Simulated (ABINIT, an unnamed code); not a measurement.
Two runs on CaC2 (I4/mmm).

It takes space group I4/mmm (No. 139, tetragonal). The conventional cell has a = 3.869 Å, b = 3.869 Å, c = 6.404 Å, α = 90.00°, β = 90.00°, γ = 90.00°. Nearest to Ca lie 10 C at 2.58 to 2.81 Å. Nearest to C lie 1 C at 1.25 Å and 5 Ca at 2.58 to 2.81 Å. Farther neighbours are not listed.

```cif
data_structure
_symmetry_space_group_name_H-M 'P 1'
_symmetry_Int_Tables_number 1
_cell_length_a 4.2115
_cell_length_b 4.2115
_cell_length_c 4.2115
_cell_angle_alpha 125.317
_cell_angle_beta 125.317
_cell_angle_gamma 81.013
_cell_volume 47.92
loop_
_atom_site_label
_atom_site_type_symbol
_atom_site_fract_x
_atom_site_fract_y
_atom_site_fract_z
_atom_site_occupancy
Ca1 Ca 0.00000 0.00000 0.00000 1
C2 C 0.59789 0.59789 0.00000 1
C3 C 0.40211 0.40211 0.00000 1
```

The cell and positions are those that the Materials Project relaxed with its own functionals (PBE, PBE+U or r2SCAN), kept fixed.

The first (ABINIT, G0W0 on PBEsol, norm-conserving files, 4×4×4 mesh, 53 bands, screening to 114.3 eV, Godby-Needs plasmon pole) moved the gap on the mesh from 1.21 eV to 2.98 eV.

Q: What gap does the second give (ABINIT, G0W0 on PBEsol, norm-conserving files, 4×4×4 mesh, 53 bands, screening to 114.3 eV, von der Linden-Horsch plasmon pole)?

3.00 eV, that is +0.02 eV from the first. These two treatments agree here; that need not hold for other pole counts or grids.

In the G0W0 run levels were corrected at 3 k points alone, so a gap called «on the mesh» is the least over those, and an edge elsewhere would be missed.

The 4×4×4 mesh is coarse for this cell, which bears on the long-range parts of exchange and screening.

Wall times in the study that this comes from, which may hold more runs than are used here (ABINIT, PBEsol, CaC2, 3 atoms, cutoff 37 Ha), all on 4 MPI ranks of Arm Neoverse V2, shared host:

| run | k-mesh | bands | screening cutoff | frequencies | runs | wall time |
| --- | --- | --- | --- | --- | --- | --- |
| SCF | 8×8×8 | – | – | – | 1 | 26 s |
| states at fixed density | 4×4×4 | 125 | – | – | 1 | 1.7 min |
| screening | 4×4×4 | 53 | 4.2 Ha | plasmon pole | 1 | 56 s |
| G0W0 self-energy | 4×4×4 | 53 | 4.2 Ha | plasmon pole | 2 | 12 to 13 s each |

Each time is that of one step. Some steps read the files of earlier runs, which need not all be listed here.

[Paths, hosts, dates, memory and timing lines, banners, echoed tables and standing remarks are left out of the program output.]

[Logs are printed without paths, hosts, clocks, repeated set-up lines and the standing remarks that a program may print on its own settings, such as how far it seeks lower states.]

[Runs of the session that timed out or met a known fault of the program may be left out.]

[Hosts, paths, dates, database ids (printed as entryN), source tags and the programs' standing remarks are cut or masked in the printed files.]

[G0W0 gaps are taken among the corrected bands and points alone; a level outside them can change the order at an edge.]

[Where the unnamed code stands beside ABINIT at settings called matched, ABINIT's density can come from a denser mesh and the files from another edition; pairs whose starting gaps differed by over 0.03 eV were left out, so agreement reads better than it is.]
